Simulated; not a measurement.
# Bands by layer and vacuum level of the (111) face of fcc Cu (5-atom slab)

How far below the vacuum do the levels of the (111) face of fcc Cu (5-atom slab) lie, and where along the normal do they sit?

From the literature, measured:
- Work function, clean Cu(111) surface: 4.7 eV (secondary electron cutoff in photoemission; sputtered and annealed single crystal; 300 K). “Interplay of Adsorption Geometry and Work Function Evolution at the TCNE/Cu(111) Interface”, 2023, pmc:10749461.
- Band energy, Shockley surface state onset of bare Cu(111) relative to Fermi level: -455 meV (STS (dI/dV); sputtered and annealed Cu(111) single crystal, bare region; 1.4 K). “Local stiffness and work function variations of hexagonal boron nitride on Cu(111)”, 2021, pmc:8218540.
- Work function, clean Cu(111): 4.95 eV (clean metal surface, literature; Literature value cited from prior work). Quoted in “Low-Energy Electron Reflectivity of Graphene on Copper and other Substrates”, 2013, arxiv:1303.2904.

Main program and level: unnamed code; DFT, PBEsol, plane-wave PAW, scalar-relativistic; PAW set soft_1.

### 1. The structure

The cell holds 5 atoms: 5 Cu. Cell: a = 2.556 Å, b = 2.556 Å, c = 22.348 Å, α = 90.0°, β = 90.0°, γ = 60.0°. It derives from Cu. How the cell was made: stoichiometric; both faces alike; layers: 5. Regions: L1, 1 atom (1 Cu); L2, 1 atom (1 Cu); L3, 1 atom (1 Cu); rest, 2 atoms (2 Cu). Vacuum lies along c.

### 2. Relaxation

Levels and vacuum steps follow bond lengths, so the atoms are relaxed first. 1 atoms are held to stand for the bulk.

input.yaml

```yaml
crystal:
  lattice:
    - [2.556191014, 0.0, 0.0]
    - [1.278095507, 2.213726355, 0.0]
    - [0.0, 0.0, 22.3484848925]
  atoms:
    - { symbol: Cu, position: [0.0, 0.0, 0.686779662] }
    - { symbol: Cu, position: [0.666666667, 0.666666667, 0.593389831] }
    - { symbol: Cu, position: [0.333333333, 0.333333333, 0.5] }
    - { symbol: Cu, position: [0.0, 0.0, 0.406610169] }
    - { symbol: Cu, position: [0.666666667, 0.666666667, 0.313220338] }
kpoints:
  mp_grid: { grid: [12, 12, 1] }
scf:
  occupations: { method: fermi_dirac, width: 0.05 }
  n_extra_bands: 8
hamiltonian:
  xc: pbesol
  pseudopotentials: { kind: paw, paw: { folder: soft_1 }, xc_functional: pbe }
output:
  forces: true
  write_potential: true
  volumetric_format: []
relax:
  f_tol: 0.03
  max_steps: 45
  constraints: [{ sites: [2] }]
```

The run is started by

```bash
dft run input.yaml --threads 4 --pin off --max-ram 11264MiB --backend cpu --events-out ev --progress --plain --runs-dir out
```

Numbers of over 12 decimals in the logs are rounded to 6 here.

Output:

```text
scf.n_extra_bands = 8 over 48 filled bands (N_el = 95.0): the run solves 56 bands
Engine: dft, aarch64-unknown-linux-gnu
Pseudopotentials: kind: paw
Pseudopotential: Cu, paw, valence charge 19, recommended cutoff 420 eV (normal), soft_1/Cu.paw
Functional definition: PBEsol
  exchange = pbesol_x
  correlation = pbesol_c
Crystal: 5 atoms, lattice volume = 126.464 Å³
Basis set: ecut = 420 eV, 2529 PW (Γ), exchange–correlation on 36×36×300 points (8 copies of the dense FFT grid, shifted against one another)
Bands: 56, of which v1, the nominal top of the filled ones, is band 48 counted from 1 (47 counted from 0)
Symmetry: 12 space group operations
Space group: P-3m1 (ITA 164), of the structure as read, at distance tolerance 5.0e-5 Å
k-points: 19 of 144
Non-local potential: Cu, projectors of the file, l = 0: 3, l = 1: 2, l = 2: 3, l = 3: 1
PAW form: soft (Blöchl's): semilocal exchange-correlation on the pseudo side does not see the compensation charge
PAW frozen core: Cu, regenerated for the run's functional, and the local potential with it (the file was generated under x = pbe(κ = 0.804, μ = 0.219515), c = pbe(β = 0.066725))
PAW one-centre angular grid: Cu, 590 points (default); XC on 64 Gauss nodes
Initial density: superposition of atomic densities (neutral atoms: chi_scale 0, normalization atom)
Initial wavefunctions: pseudopotential atomic-orbital guess
Functional: x = pbesol(κ = 0.804, μ = 0.123457), c = pbesol(β = 0.046)
SCF iter   1: F=—  HF=-32947.699760 eV  |F-HF|=—  |Δ(HF+E_count)|=         —  Δρ=1.94e-1  dr2=2.85e1  ethr=3.10e-3  ⟨swp⟩=8.1  Hψ=4382  notcnv=0  defer=6
preconditioner: auto → LDOS  [metal: Δε(μ)=0.009 eV  Ē_g=7.297 eV  σ=0.050 eV  W_gap=0.05  n_scr=18 (ndim 8)  ℏωp=24.5 eV  f_vac=0.498  D(μ)=3.20/eV (n_scr^D=14)  β→1.0]
SCF iter   2: F=—  HF=-32973.827223 eV  |F-HF|=—  |Δ(HF+E_count)|=    2.61e1  Δρ=3.65e-1  dr2=9.20e1  ethr=3.10e-3  ⟨swp⟩=4.0  Hψ=3617  notcnv=0  defer=45  recentre
SCF iter   3: F=—  HF=-32942.992701 eV  |F-HF|=—  |Δ(HF+E_count)|=    3.08e1  Δρ=4.40e-2  dr2=1.71e0  ethr=3.10e-3  ⟨swp⟩=4.0  Hψ=2925  notcnv=0  defer=49
SCF iter   4: F=—  HF=-32942.705160 eV  |F-HF|=—  |Δ(HF+E_count)|=   2.88e-1  Δρ=2.09e-2  dr2=3.33e-1  ethr=1.80e-3  ⟨swp⟩=2.2  Hψ=1851  notcnv=0  defer=43
SCF iter   5: F=—  HF=-32942.651716 eV  |F-HF|=—  |Δ(HF+E_count)|=   5.34e-2  Δρ=3.79e-3  dr2=2.38e-2  ethr=3.51e-4  ⟨swp⟩=2.1  Hψ=1749  notcnv=0  defer=44
SCF iter   6: F=—  HF=-32942.654636 eV  |F-HF|=—  |Δ(HF+E_count)|=   2.92e-3  Δρ=3.04e-3  dr2=7.20e-3  ethr=2.50e-5  ⟨swp⟩=2.1  Hψ=1688  notcnv=0  defer=44
SCF iter   7: F=—  HF=-32942.653744 eV  |F-HF|=—  |Δ(HF+E_count)|=   8.92e-4  Δρ=4.94e-4  dr2=2.46e-4  ethr=7.58e-6  ⟨swp⟩=2.0  Hψ=1562  notcnv=0  defer=44
SCF iter   8: F=—  HF=-32942.653967 eV  |F-HF|=—  |Δ(HF+E_count)|=   2.22e-4  Δρ=5.36e-4  dr2=2.05e-4  ethr=2.59e-7  ⟨swp⟩=3.4  Hψ=2192  notcnv=0  defer=44
SCF iter   9: F=—  HF=-32942.653966 eV  |F-HF|=—  |Δ(HF+E_count)|=   4.75e-7  Δρ=1.01e-4  dr2=9.67e-6  ethr=2.37e-8  ⟨swp⟩=11.0  Hψ=9986  notcnv=0
SCF iter  10: F=-32942.653966 eV  HF=-32942.653967 eV  |F-HF|=7.69e-7  |Δ(HF+E_count)|=   4.05e-7  Δρ=3.42e-5  dr2=1.50e-6  ethr=1.02e-8  ⟨swp⟩=11.0  Hψ=9397  notcnv=0
SCF 1 converged in 10 iterations: F = -32942.653966 eV  dr2 = 1.50e-6
  greatest PAW one-centre occupation: 1.000 electrons in one spin orbital (limit 2), on the Cu atom at site 4 (counted from 0), in its partial waves of l = 0
relax step   1: F+E_penalty+E_count = -32942.65396610 eV  Δ(F+E_penalty+E_count) = +0.000e0 eV  max|allowed force component| = 3.167e-1 eV/Å  Δτ_max = 0.0000 Å  (10 SCF iters, dr2 threshold 2.25e-5 eV, accepted)
Initial density: handed on by an earlier stage of this run
Initial wavefunctions: those handed on with the density
iter 1 solved again at ethr=5.36e-5 eV; its pass at ethr=3.10e-3 eV (dr2=5.09e-2 eV) is discarded
SCF iter   1: F=—  HF=-32942.704477 eV  |F-HF|=—  |Δ(HF+E_count)|=         —  Δρ=9.30e-3  dr2=5.26e-2  ethr=5.36e-5  ⟨swp⟩=1.9  Hψ=4091  notcnv=0  defer=47
preconditioner: auto → LDOS  [metal: Δε(μ)=0.073 eV  Ē_g=8.184 eV  σ=0.050 eV  W_gap=0.35  n_scr=18 (ndim 8)  ℏωp=24.5 eV  f_vac=0.503  D(μ)=1.73/eV (n_scr^D=10)  β→1.0]
SCF iter   2: F=—  HF=-32942.712575 eV  |F-HF|=—  |Δ(HF+E_count)|=   8.10e-3  Δρ=1.29e-2  dr2=1.25e-1  ethr=5.36e-5  ⟨swp⟩=2.2  Hψ=1946  notcnv=0  defer=47  recentre
SCF iter   3: F=—  HF=-32942.692905 eV  |F-HF|=—  |Δ(HF+E_count)|=   1.97e-2  Δρ=6.37e-3  dr2=3.08e-2  ethr=5.36e-5  ⟨swp⟩=2.3  Hψ=2030  notcnv=0  defer=47
SCF iter   4: F=—  HF=-32942.687356 eV  |F-HF|=—  |Δ(HF+E_count)|=   5.55e-3  Δρ=5.71e-4  dr2=6.51e-4  ethr=3.24e-5  ⟨swp⟩=2.1  Hψ=1711  notcnv=0  defer=47
SCF iter   5: F=—  HF=-32942.687515 eV  |F-HF|=—  |Δ(HF+E_count)|=   1.60e-4  Δρ=7.74e-4  dr2=4.28e-4  ethr=6.85e-7  ⟨swp⟩=3.7  Hψ=2435  notcnv=0  defer=47
SCF iter   6: F=—  HF=-32942.687414 eV  |F-HF|=—  |Δ(HF+E_count)|=   1.01e-4  Δρ=8.21e-5  dr2=6.06e-6  ethr=4.51e-7  ⟨swp⟩=2.0  Hψ=1511  notcnv=0  defer=47
SCF iter   7: F=-32942.687433 eV  HF=-32942.687436 eV  |F-HF|=3.54e-6  |Δ(HF+E_count)|=   2.17e-5  Δρ=8.04e-5  dr2=5.41e-6  ethr=6.38e-9  ⟨swp⟩=11.9  Hψ=9960  notcnv=0
SCF 2 converged in 7 iterations: F = -32942.687433 eV  dr2 = 5.41e-6
relax step   2: F+E_penalty+E_count = -32942.68743256 eV  Δ(F+E_penalty+E_count) = -3.347e-2 eV  max|allowed force component| = 1.931e-1 eV/Å  Δτ_max = 0.0656 Å  (7 SCF iters, dr2 threshold 6.27e-6 eV, accepted)
SCF iter   1: F=—  HF=-32942.732223 eV  |F-HF|=—  |Δ(HF+E_count)|=         —  Δρ=1.18e-2  dr2=8.88e-2  ethr=9.11e-4  ⟨swp⟩=5.1  Hψ=2639  notcnv=0  defer=29
preconditioner: auto → LDOS  [metal: Δε(μ)=0.075 eV  Ē_g=8.267 eV  σ=0.050 eV  W_gap=0.33  n_scr=18 (ndim 8)  ℏωp=24.5 eV  f_vac=0.511  D(μ)=1.84/eV (n_scr^D=10)  β→1.0]
SCF iter   2: F=—  HF=-32942.727544 eV  |F-HF|=—  |Δ(HF+E_count)|=   4.68e-3  Δρ=1.27e-2  dr2=1.31e-1  ethr=9.35e-5  ⟨swp⟩=2.9  Hψ=2146  notcnv=0  defer=40
SCF iter   3: F=—  HF=-32942.712174 eV  |F-HF|=—  |Δ(HF+E_count)|=   1.54e-2  Δρ=8.43e-3  dr2=5.22e-2  ethr=9.35e-5  ⟨swp⟩=2.3  Hψ=1962  notcnv=0  defer=40
SCF iter   4: F=—  HF=-32942.703389 eV  |F-HF|=—  |Δ(HF+E_count)|=   8.79e-3  Δρ=2.31e-3  dr2=4.05e-3  ethr=5.50e-5  ⟨swp⟩=2.0  Hψ=1575  notcnv=0  defer=40
SCF iter   5: F=—  HF=-32942.702776 eV  |F-HF|=—  |Δ(HF+E_count)|=   6.13e-4  Δρ=9.30e-4  dr2=5.89e-4  ethr=4.27e-6  ⟨swp⟩=2.0  Hψ=1598  notcnv=0  defer=40
SCF iter   6: F=—  HF=-32942.702640 eV  |F-HF|=—  |Δ(HF+E_count)|=   1.36e-4  Δρ=1.24e-4  dr2=1.19e-5  ethr=6.20e-7  ⟨swp⟩=2.0  Hψ=1574  notcnv=0  defer=40
SCF iter   7: F=—  HF=-32942.702666 eV  |F-HF|=—  |Δ(HF+E_count)|=   2.61e-5  Δρ=1.12e-4  dr2=1.00e-5  ethr=2.45e-9  ⟨swp⟩=12.0  Hψ=10214  notcnv=0
SCF iter   8: F=—  HF=-32942.702672 eV  |F-HF|=—  |Δ(HF+E_count)|=   6.34e-6  Δρ=7.29e-5  dr2=4.82e-6  ethr=1.05e-8  ⟨swp⟩=2.1  Hψ=1709  notcnv=0  defer=40
SCF iter   9: F=-32942.702672 eV  HF=-32942.702672 eV  |F-HF|=2.87e-7  |Δ(HF+E_count)|=   4.08e-7  Δρ=2.15e-5  dr2=5.12e-7  ethr=2.45e-9  ⟨swp⟩=10.9  Hψ=7869  notcnv=0
SCF 3 converged in 9 iterations: F = -32942.702672 eV  dr2 = 5.12e-7
  Residual-converged pass: ⟨swp⟩=1.1  Hψ=1141  notcnv=0  max |occ|·‖R‖ = 6.9e-9 eV (tolerance 1.0e-8 eV)  dr2=5.12e-7  dr2_onsite=1.14e-7  max |Δocc| = 7.9e-12
relax step   3: F+E_penalty+E_count = -32942.70267230 eV  Δ(F+E_penalty+E_count) = -1.524e-2 eV  max|allowed force component| = 1.199e-2 eV/Å  Δτ_max = 0.0861 Å  (9 SCF iters, dr2 threshold 2.33e-6 eV, accepted)
iter 1 solved again at ethr=5.38e-10 eV; its pass at ethr=3.10e-3 eV (dr2=5.11e-7 eV) is discarded
SCF iter   1: F=—  HF=-32942.702678 eV  |F-HF|=—  |Δ(HF+E_count)|=         —  Δρ=2.14e-5  dr2=5.11e-7  ethr=5.38e-10  ⟨swp⟩=1.0  Hψ=2629  notcnv=0  defer=40
preconditioner: auto → LDOS  [metal: Δε(μ)=0.077 eV  Ē_g=8.292 eV  σ=0.050 eV  W_gap=0.33  n_scr=18 (ndim 8)  ℏωp=24.5 eV  f_vac=0.511  D(μ)=1.90/eV (n_scr^D=10)  β→1.0]
SCF iter   2: F=—  HF=-32942.702673 eV  |F-HF|=—  |Δ(HF+E_count)|=   4.67e-6  Δρ=5.58e-5  dr2=2.14e-6  ethr=5.38e-10  ⟨swp⟩=2.5  Hψ=1903  notcnv=0  defer=40
SCF iter   3: F=—  HF=-32942.702673 eV  |F-HF|=—  |Δ(HF+E_count)|=   2.23e-7  Δρ=1.20e-5  dr2=1.04e-7  ethr=5.38e-10  ⟨swp⟩=2.1  Hψ=1888  notcnv=0  defer=40
SCF iter   4: F=-32942.702673 eV  HF=-32942.702673 eV  |F-HF|=1.79e-8  |Δ(HF+E_count)|=   9.36e-9  Δρ=4.97e-6  dr2=1.82e-8  ethr=1.05e-10  ⟨swp⟩=9.9  Hψ=7068  notcnv=0
SCF 4 converged in 4 iterations: F = -32942.702673 eV  dr2 = 1.82e-8
relax step   4: F+E_penalty+E_count = -32942.70267277 eV  Δ(F+E_penalty+E_count) = -4.702e-7 eV  max|allowed force component| = 1.188e-2 eV/Å  Δτ_max = 0.0000 Å  (4 SCF iters, accepted)
NSCF: frozen V_eff on 19 k-points
the band table was solved once a step of the walk had ended and its energy, with any forces and stress, was formed, with the checks that follow a solve (5035 applications of the Hamiltonian). They found nothing against the state; the energy, forces and stress were not computed again (output.eigenvalues in the input reference)
WARN: The output density's exchange-correlation potential varies sharply where the density is thin. Do not read a vacuum level from v_tot or v_xc, or from such a field of the output density. On a cell that repeats whose density bears no net charge and no dipole along the vacuum's axis use v_es (v_loc + v_h of the components); under efield.dipole_correction with no amplitude use v_es + v_field, which holds any externa [...]
SCF converged after 4 iterations
Free energy (F): -32942.702673 eV
Harris-Foulkes:  -32942.702673 eV  (|F-HF|=1.79e-8)
Internal energy: -32942.686844 eV  (E = F + TS)
E sigma→0 (E₀):  -32942.694758 eV
Entropy (-TS):   -0.015829 eV (-3.166 meV/atom)
Fermi energy:    5.042817 eV
--- Per-component energies (eV) ---
  E_band       = -2899.313203
  E_kinetic    = 1311.040036
  E_local      = -188904.113261  (includes V_loc(G=0)·N_el)
  E_nonlocal   = 4459.373414
  E_hartree    = 92190.378677
  E_xc         = -342.090153
  E_vxc        = -443.314680  (∫ρ·V_xc dr)
  E_paw        = -8895.571049  (= ΣΔE_a)
  E_vpaw       = -3703.059328  (= ΣTr[D̂ρ^β])
  E_aug_tail   = 0.004662  (compensation charges beyond the density's cutoff)
  E_ewald      = 67237.259817
  E_core_change = 1.031013  (= ΣΔE_core)
  E_smearing   = -0.015829  (= −TS)
  E_closure    = 0.000000  (closes the sum)
  Σ components = -32942.702673   (vs F -32942.702673, Δ=0.00e0)
--- Forces (eV/Å), atoms counted from 1 ---
  atom   1  Cu     0.00000000     0.00000000     0.01188008
  atom   2  Cu     0.00000000     0.00000000     0.00554994
  atom   3  Cu    -0.00000000     0.00000000     0.00000000
  atom   4  Cu     0.00000000    -0.00000000    -0.00554994
  atom   5  Cu    -0.00000000    -0.00000000    -0.01188008
  max |Σ_I F_I| component: 3.76e-18 eV/Å
--- Band table (eV; the first three rows and the last of 19) ---
  k-point 0: bands = [... 44 lower, 3.0645, 3.3372, 3.3372, 3.4606, 3.4606, 4.0649, 4.8104, 9.3548, ... 4 higher]
  k-point 1: bands = [... 44 lower, 3.0690, 3.1277, 3.3391, 3.4326, 3.4660, 4.5320, 5.3887, 9.5423, ... 4 higher]
  k-point 2: bands = [... 44 lower, 3.0826, 3.1761, 3.3427, 3.4802, 3.9200, 5.3765, 6.5573, 10.0952, ... 4 higher]
  k-point 18: bands = [... 44 lower, 3.3829, 8.2586, 8.2586, 8.4431, 8.7365, 9.2829, 9.2829, 10.3507, ... 4 higher]
--- Relaxed structure (4 steps of the walk, 4 accepted, 0 SCFs on fresh bases) ---
  F+E_penalty+E_count = -32942.70267277 eV   max|allowed force component| = 1.188e-2 eV/Å
  atoms:
    - { symbol: Cu, position: [-3.307045322704461e-18, -1.1102230256591337e-18, 0.679990] }
    - { symbol: Cu, position: [0.666667, 0.666667, 0.590206] }
    - { symbol: Cu, position: [0.333333, 0.333333, 0.5] }
    - { symbol: Cu, position: [0, -1.1102230256591312e-18, 0.409794] }
    - { symbol: Cu, position: [0.666667, 0.666667, 0.320010] }
```

Wall time 9.3 s (4 threads of Arm Neoverse V1, shared host); peak memory 0.52 GiB.

The steps of the relaxation:

```
step  energy less that of the first step (eV)  largest force component (eV/Å)
   1                                   0.0000                          0.3167
   2                                  -0.0335                          0.1931
   3                                  -0.0487                          0.0120
   4                                  -0.0487                          0.0119
```

The run keeps the 12 symmetry operations that it works with, so distortions that break them were not tested.

The atoms that moved most (Å):

```csv
atom,dx,dy,dz,length
Cu1,0.000,0.000,-0.152,0.152
Cu5,0.000,0.000,0.152,0.152
Cu2,0.000,0.000,-0.071,0.071
Cu4,0.000,0.000,0.071,0.071
```

Final coordinates:

```xyz
5
Lattice="2.5562 0.0000 0.0000 1.2781 2.2137 0.0000 0.0000 0.0000 22.3485" Properties=species:S:1:pos:R:3
Cu    0.0000    0.0000   15.1967
Cu    2.5562    1.4758   13.1902
Cu    1.2781    0.7379   11.1742
Cu    0.0000    0.0000    9.1583
Cu    2.5562    1.4758    7.1517
```

Numbers from this step:

| Item | Value |
| --- | --- |
| free energy | -32942.7027 eV |
| energy at zero smearing | -32942.6948 eV |
| smearing term TS | 0.01583 eV |
| Fermi energy | 5.043 eV |
| symmetry operations | 12 |
| work function, upper face | 4.802 eV |
| work function, lower face | 4.802 eV |

The relaxation ends 9.7 meV an atom lower, with a largest force component of 0.012 eV/Å on the free atoms.

### 3. Bands by layer

The main run: bands along the zone's path, each state's share in the top and middle regions, the DOS and the planar potential.

input.yaml

```yaml
crystal:
  lattice:
    - [2.556191014, 0.0, 0.0]
    - [1.278095507, 2.213726355, 0.0]
    - [0.0, 0.0, 22.3484848925]
  atoms:
    - { symbol: Cu, position: [0.0, 0.0, 0.6799899528] }
    - { symbol: Cu, position: [0.6666666667, 0.6666666667, 0.5902060961] }
    - { symbol: Cu, position: [0.3333333333, 0.3333333333, 0.5] }
    - { symbol: Cu, position: [0.0, 0.0, 0.4097939039] }
    - { symbol: Cu, position: [0.6666666667, 0.6666666667, 0.3200100472] }
kpoints:
  mp_grid: { grid: [18, 18, 1] }
scf:
  occupations: { method: fermi_dirac, width: 0.05 }
  n_extra_bands: 8
hamiltonian:
  xc: pbesol
  pseudopotentials: { kind: paw, paw: { folder: soft_1 }, xc_functional: pbe }
output:
  forces: true
  write_potential: true
  volumetric_format: []
  dos:
    projected: true
    de: 0.05
    e_range: [-30, 12]
    method: { smearing: { sigma: 0.15, scheme: gaussian } }
  eigenstates:
    kpoints:
      - [-0.33333333, 0.33333333, 0.0]
      - [-0.36666667, 0.31666667, 0.0]
      - [-0.4, 0.3, 0.0]
      - [-0.43333333, 0.28333333, 0.0]
      - [-0.46666667, 0.26666667, 0.0]
      - [0.5, 0.25, 0.0]
      # [... 40 more points ...]
      - [-0.36666667, 0.26666667, 0.0]
      - [-0.35, 0.3, 0.0]
    e_range: [-8.0, 4.0]
    unfold:
      supercell_matrix: [[1, 0, 0], [0, 1, 0], [0, 0, 1]]
      layers:
        axis: 3
        edges: [0.141027, 0.432346, 0.432446, 0.567554, 0.567654, 0.858973]
```

Output:

```text
[...]
Crystal: 5 atoms, lattice volume = 126.464 Å³
Basis set: ecut = 420 eV, 2529 PW (Γ), exchange–correlation on 36×36×300 points (8 copies of the dense FFT grid, shifted against one another)
Bands: 56, of which v1, the nominal top of the filled ones, is band 48 counted from 1 (47 counted from 0)
Symmetry: 12 space group operations
[...]
k-points: 37 of 324
[...]
SCF iter   1: F=—  HF=-32947.788270 eV  |F-HF|=—  |Δ(HF+E_count)|=         —  Δρ=1.93e-1  dr2=2.81e1  ethr=3.10e-3  ⟨swp⟩=8.3  Hψ=8640  notcnv=0  defer=11
[...]
SCF iter  12: F=-32942.702192 eV  HF=-32942.702192 eV  |F-HF|=6.25e-9  |Δ(HF+E_count)|=   1.49e-7  Δρ=6.39e-6  dr2=2.76e-8  ethr=1.05e-10  ⟨swp⟩=17.6  Hψ=17138  notcnv=0
SCF 1 converged in 12 iterations: F = -32942.702192 eV  dr2 = 2.76e-8
[...]
NSCF: frozen V_eff on 48 k-points
[...]
SCF converged after 12 iterations
Free energy (F): -32942.702192 eV
[...]
Internal energy: -32942.680999 eV  (E = F + TS)
E sigma→0 (E₀):  -32942.691596 eV
Entropy (-TS):   -0.021193 eV (-4.239 meV/atom)
Fermi energy:    5.035017 eV
[...]
--- Forces (eV/Å), atoms counted from 1 ---
  atom   1  Cu     0.00000000     0.00000000     0.03111130
  atom   2  Cu     0.00000000     0.00000000     0.02668696
  atom   3  Cu     0.00000000     0.00000000     0.00000000
  atom   4  Cu    -0.00000000    -0.00000000    -0.02668696
  atom   5  Cu    -0.00000000    -0.00000000    -0.03111130
  max |Σ_I F_I| component: 4.05e-18 eV/Å
--- Band table (eV; the first three rows and the last of 37) ---
  k-point 0: bands = [... 44 lower, 3.0377, 3.3231, 3.3231, 3.4345, 3.4345, 4.0557, 4.7948, 9.3707, ... 4 higher]
  k-point 1: bands = [... 44 lower, 3.1047, 3.1906, 3.3238, 3.3390, 3.4368, 4.2951, 5.0783, 9.4537, ... 4 higher]
  k-point 2: bands = [... 44 lower, 3.0447, 3.0653, 3.3253, 3.4431, 3.5414, 4.7781, 5.7194, 9.7006, ... 4 higher]
  k-point 36: bands = [... 44 lower, 3.3562, 8.2103, 8.2103, 8.4075, 8.7094, 9.2629, 9.2629, 10.3103, ... 4 higher]
```

Run time: 10 s. Hardware: 4 threads; peak memory 0.59 GiB; 39 s of CPU time.

Reading the cycles: dr2 is the Hartree energy of the density residual (eV), the measure of convergence; HF is the Harris–Foulkes estimate of the energy, which meets the free energy F at convergence.

Numbers from this step:

```yaml
free_energy: -32942.7022 eV
energy_at_zero_smearing: -32942.6916 eV
smearing_term_ts: 0.02119 eV
fermi_energy: 5.035 eV
zero_of_energy: Fermi level
share_of_occupied_states_in_no_projected_shell: 0.0145 of the occupied states in the window
dos_at_the_fermi_level: 2.382 states/eV/cell
work_function_upper_face: 4.841 eV
work_function_lower_face: 4.841 eV
```

A(k,E), total over k along the path and E. Zero: Fermi level.

Ten even steps from '0' (0.0 eV⁻¹) to '9' (14.3 eV⁻¹), each cell a mean:
```
200000000000000000000000000012
100000000000000000000100000111
000000000000000000000000001110
000000000000000000000000011100
000000000000000000000012211100
001000000000000000000001111000
000000000000000000000011100000
000100000001110100000000000000
000010000001010001000111000000
000112101100100110012232210000
555556654456665444579988887665
455555677766666777765333334444
555544468999999999864444444455
444456655677777654333333333344
555444432100000023332211123555
554322220000000001233344444455
001211001100000111011223332100
000010000111111100101111000000
000001000000100000011000000000
000000000100000000000000000000
000000000001110000000000000000
000000000000000010000000000000
```
Columns: k along the path (Å⁻¹) from 0 to 3.88; rows upwards: E (eV) from -7.7 to 3.7.

[end of part 1 of 2]

[Logs are printed without paths, hosts, clocks, repeated set-up lines and the standing remarks that a program may print on its own settings, such as how far it seeks lower states.]

[Hosts, paths, dates, database ids (printed as entryN), source tags and the programs' standing remarks are cut or masked in the printed files.]

[Maps of the electrostatic potential energy from the program leave out the sawtooth potential of an applied field or a dipole correction, so their vacuum need not be flat; work functions include it.]
